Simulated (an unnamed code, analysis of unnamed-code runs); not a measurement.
**Preparing ScOF (P2_1/c) as a host crystal**

Aim: the runs on the perfect crystal ScOF (P2_1/c) that a defect calculation needs first.

Method: plane-wave PAW DFT, PBEsol; single point of the host's primitive cell on a dense mesh, in the first sound run; inputs show where later runs differ, in the unnamed code.

Most raw output is cut from this account.

## 1. The starting structure

Symmetry: P2_1/c, No. 14, monoclinic system. The conventional cell has a = 5.154 Å, b = 5.124 Å, c = 5.213 Å, α = 90.00°, β = 99.99°, γ = 90.00°. Nearest to Sc lie 4 O at 2.06 to 2.12 Å and 3 F at 2.12 to 2.26 Å. O has 4 Sc at 2.06 to 2.12 Å nearest. F has 3 Sc at 2.12 to 2.26 Å nearest. Farther neighbours and most contacts between anions are not listed.

## 2. Primitive cell on a dense mesh

A dense mesh gives the host's converged energy, against which the supercell's sampling is tested.

The input, dense/input.yaml:

```yaml
crystal:
  lattice:
    - [5.1537628936, 0.0, -0.005580872]
    - [0.0, 5.1244897808, 0.0]
    - [-0.899249505, 0.0, 5.1352937698]
  atoms:
    - { symbol: Sc, position: [0.69172872, 0.472020584, 0.288034661] }
    - { symbol: Sc, position: [0.30827128, 0.972020584, 0.211965339] }
    - { symbol: Sc, position: [0.30827128, 0.527979416, 0.711965339] }
    - { symbol: Sc, position: [0.69172872, 0.027979416, 0.788034661] }
    - { symbol: O, position: [0.5437008799, 0.7462066387, 0.0119435432] }
    - { symbol: O, position: [0.4562991201, 0.2462066387, 0.4880564568] }
    - { symbol: O, position: [0.4562991201, 0.2537933613, 0.9880564568] }
    - { symbol: O, position: [0.5437008799, 0.7537933613, 0.5119435432] }
    - { symbol: F, position: [0.9427333576, 0.3272621715, 0.659059923] }
    - { symbol: F, position: [0.0572666424, 0.8272621715, 0.840940077] }
    - { symbol: F, position: [0.0572666424, 0.6727378285, 0.340940077] }
    - { symbol: F, position: [0.9427333576, 0.1727378285, 0.159059923] }
basis:
  ecutwfc: 420
  xc_grid: 2
hamiltonian:
  xc: pbesol
kpoints:
  mp_grid: { grid: [6, 6, 6] }
scf:
  occupations: { method: fermi_dirac, width: 0.01 }
  max_iter: 80
```

Launch:

```console
$ dft run input.yaml --threads 4 --pin off --max-ram 15073MiB --backend cpu --events-out ev --progress --plain --runs-dir out
```

Elapsed: 9.7 s, on 4 threads of Arm Neoverse V1, shared host; peak memory 0.78 GiB; 38 s of CPU time.

## 3. Self-consistent run

This step: plane-wave PAW DFT, PBEsol; single point of the defect-free supercell, a test of its k-points (unnamed code).

System of this step: ScOF (P2_1/c). The cell holds 144 atoms: 48 Sc, 48 O and 48 F. Its edges and angles: a = 11.511 Å, b = 14.536 Å, c = 10.427 Å, α = 82.9°, β = 98.9°, γ = 108.7°.

The input, pristine.sampling/input.yaml:

```yaml
crystal:
  lattice:
    - [10.3075257872, 5.1244897808, -0.011161744]
    - [-10.3075257872, 10.2489795616, 0.011161744]
    - [-1.79849901, 0.0, 10.2705875396]
  atoms:
    - { symbol: Sc, position: [0.0545831014, 0.2087187413, 0.1440173305] }
    - { symbol: Sc, position: [0.3879164347, 0.0420520746, 0.1440173305] }
    - { symbol: Sc, position: [0.721249768, 0.375385408, 0.1440173305] }
    - { symbol: Sc, position: [0.0934306213, 0.4392949814, 0.1059826695] }
    - { symbol: Sc, position: [0.4267639547, 0.2726283146, 0.1059826695] }
    - { symbol: Sc, position: [0.760097288, 0.105961648, 0.1059826695] }
    - { symbol: Sc, position: [0.278750232, 0.124614592, 0.3559826695] }
    - { symbol: Sc, position: [0.6120835653, 0.4579479254, 0.3559826695] }
    - { symbol: Sc, position: [0.9454168986, 0.2912812587, 0.3559826695] }
    - { symbol: Sc, position: [0.239902712, 0.394038352, 0.3940173305] }
    - { symbol: Sc, position: [0.5732360453, 0.2273716854, 0.3940173305] }
    - { symbol: Sc, position: [0.9065693787, 0.0607050186, 0.3940173305] }
    - { symbol: O, position: [0.0966358396, 0.3247853996, 0.0059717716] }
    - { symbol: O, position: [0.4299691729, 0.1581187329, 0.0059717716] }
    - { symbol: O, position: [0.7633025062, 0.4914520662, 0.0059717716] }
    - { symbol: O, position: [0.2341685863, 0.0060190262, 0.2440282284] }
    - { symbol: O, position: [0.5675019196, 0.3393523596, 0.2440282284] }
    - { symbol: O, position: [0.9008352529, 0.1726856929, 0.2440282284] }
    - { symbol: O, position: [0.2366974938, 0.0085479338, 0.4940282284] }
    - { symbol: O, position: [0.5700308271, 0.3418812671, 0.4940282284] }
    - { symbol: O, position: [0.9033641604, 0.1752146004, 0.4940282284] }
    - { symbol: O, position: [0.0991647471, 0.3273143071, 0.2559717716] }
    - { symbol: O, position: [0.4324980804, 0.1606476404, 0.2559717716] }
    - { symbol: O, position: [0.7658314137, 0.4939809738, 0.2559717716] }
    - { symbol: F, position: [0.0899985098, 0.1186318309, 0.3295299615] }
    - { symbol: F, position: [0.4233318431, 0.4519651642, 0.3295299615] }
    - { symbol: F, position: [0.7566651764, 0.2852984976, 0.3295299615] }
    - { symbol: F, position: [0.2948429379, 0.2662096168, 0.4204700385] }
    - { symbol: F, position: [0.6281762713, 0.0995429501, 0.4204700385] }
    - { symbol: F, position: [0.9615096046, 0.4328762834, 0.4204700385] }
[... 108 atom lines left out ...]
    - { symbol: F, position: [0.2433348236, 0.7147015024, 0.6704700385] }
    - { symbol: F, position: [0.5766681569, 0.5480348358, 0.6704700385] }
    - { symbol: F, position: [0.9100014902, 0.8813681691, 0.6704700385] }
    - { symbol: F, position: [0.0384903954, 0.5671237166, 0.5795299615] }
    - { symbol: F, position: [0.3718237287, 0.9004570499, 0.5795299615] }
    - { symbol: F, position: [0.7051570621, 0.7337903832, 0.5795299615] }
basis:
  ecutwfc: 420
  xc_grid: 2
hamiltonian:
  xc: pbesol
kpoints:
  mp_grid: { grid: [1, 1, 1] }
scf:
  occupations: { method: fermi_dirac, width: 0.01 }
  max_iter: 80
```

Run time: 36 s. Hardware: 4 threads; peak memory 2.9 GiB; 2.3 min of CPU time.

This step gave:

| Property | Result |
| --- | --- |
| energy over dense mesh | 0.001382 eV/atom |

## 4. Defect free supercell relaxed from its symmetric sites

This cell, the one that will hold the defects, is built from the relaxed host. Its coarser k-points can move the atoms a little, so it is relaxed from the symmetric sites, as the reference for the test of stability.

This step: plane-wave PAW DFT, PBEsol; relaxation of the defect-free supercell from its symmetric sites (unnamed code).

pristine.symmetric/input.yaml, as its differences from pristine.sampling/input.yaml of step 3:

```diff
@@ -53 +53,12 @@
   max_iter: 80
+output:
+  forces: true
+relax:
+  f_tol: 0.01
+  max_steps: 60
+  escape_saddle: false
+checkpoint:
+  write: "../pristine.symmetric.run"
+  compress: false
+  write_wavefunctions: false
+  write_every: 100000
```

Wall time 63 s (4 threads); peak memory 2.9 GiB.

No atom moved by 0.005 Å in the relaxation.

## 5. Defect free supercell relaxed from displaced atoms

This step: plane-wave PAW DFT, PBEsol; relaxation of the defect-free supercell from random displacements, a test of the host's stability (unnamed code).

pristine.rattled/input.yaml, as its differences from pristine.symmetric/input.yaml of step 4:

```diff
@@ -57,6 +57,6 @@
   f_tol: 0.01
-  max_steps: 60
-  escape_saddle: false
+  max_steps: 120
+  random_displacement: { amplitude: 0.08, seed: 57 }
 checkpoint:
-  write: "../pristine.symmetric.run"
+  write: "../pristine.rattled.run"
   compress: false
```

The job ended after 2.7 min (4 threads; peak memory 3 GiB; 11 min of CPU time).

Step by step:

```
step  energy less that of the first step (eV)  largest force component (eV/Å)
   1                                   0.0000                          2.0657
   2                                  -3.9271                          0.9655
   3                                  -5.1568                          0.0363
   4                                  -5.1568                          0.0363
   5                                  -5.1600                          0.0031
```

The relaxation ends 36 meV an atom lower than the displaced start, with a largest force component of 0.0031 eV/Å.

## 6. Summary of results

| Property | Result |
| --- | --- |
| supercell relaxed in its symmetry less the displaced and relaxed one | 0.000 eV |
| energy an atom at the zone centre alone less that on the dense mesh | 0.001 eV |

**Reading.** Step 5: The energy fell by 5.160 eV from the randomly displaced start; the atoms end within 0.005 Å of the sites as typed, once the mean shift is taken out. The displaced cell ends within 0.01 eV of the symmetric one relaxed in its symmetry, so no lower structure shows in this supercell. All at zero temperature.

[Logs are printed without paths, hosts, clocks, repeated set-up lines and the standing remarks that a program may print on its own settings, such as how far it seeks lower states.]

[Hosts, paths, dates, database ids (printed as entryN), source tags and the programs' standing remarks are cut or masked in the printed files.]

[Runs of the host that timed out are not shown.]

[For some hosts the program warned that the k-mesh of the response run may be too coarse for force constants and the static dielectric constant; such warnings are not always shown.]
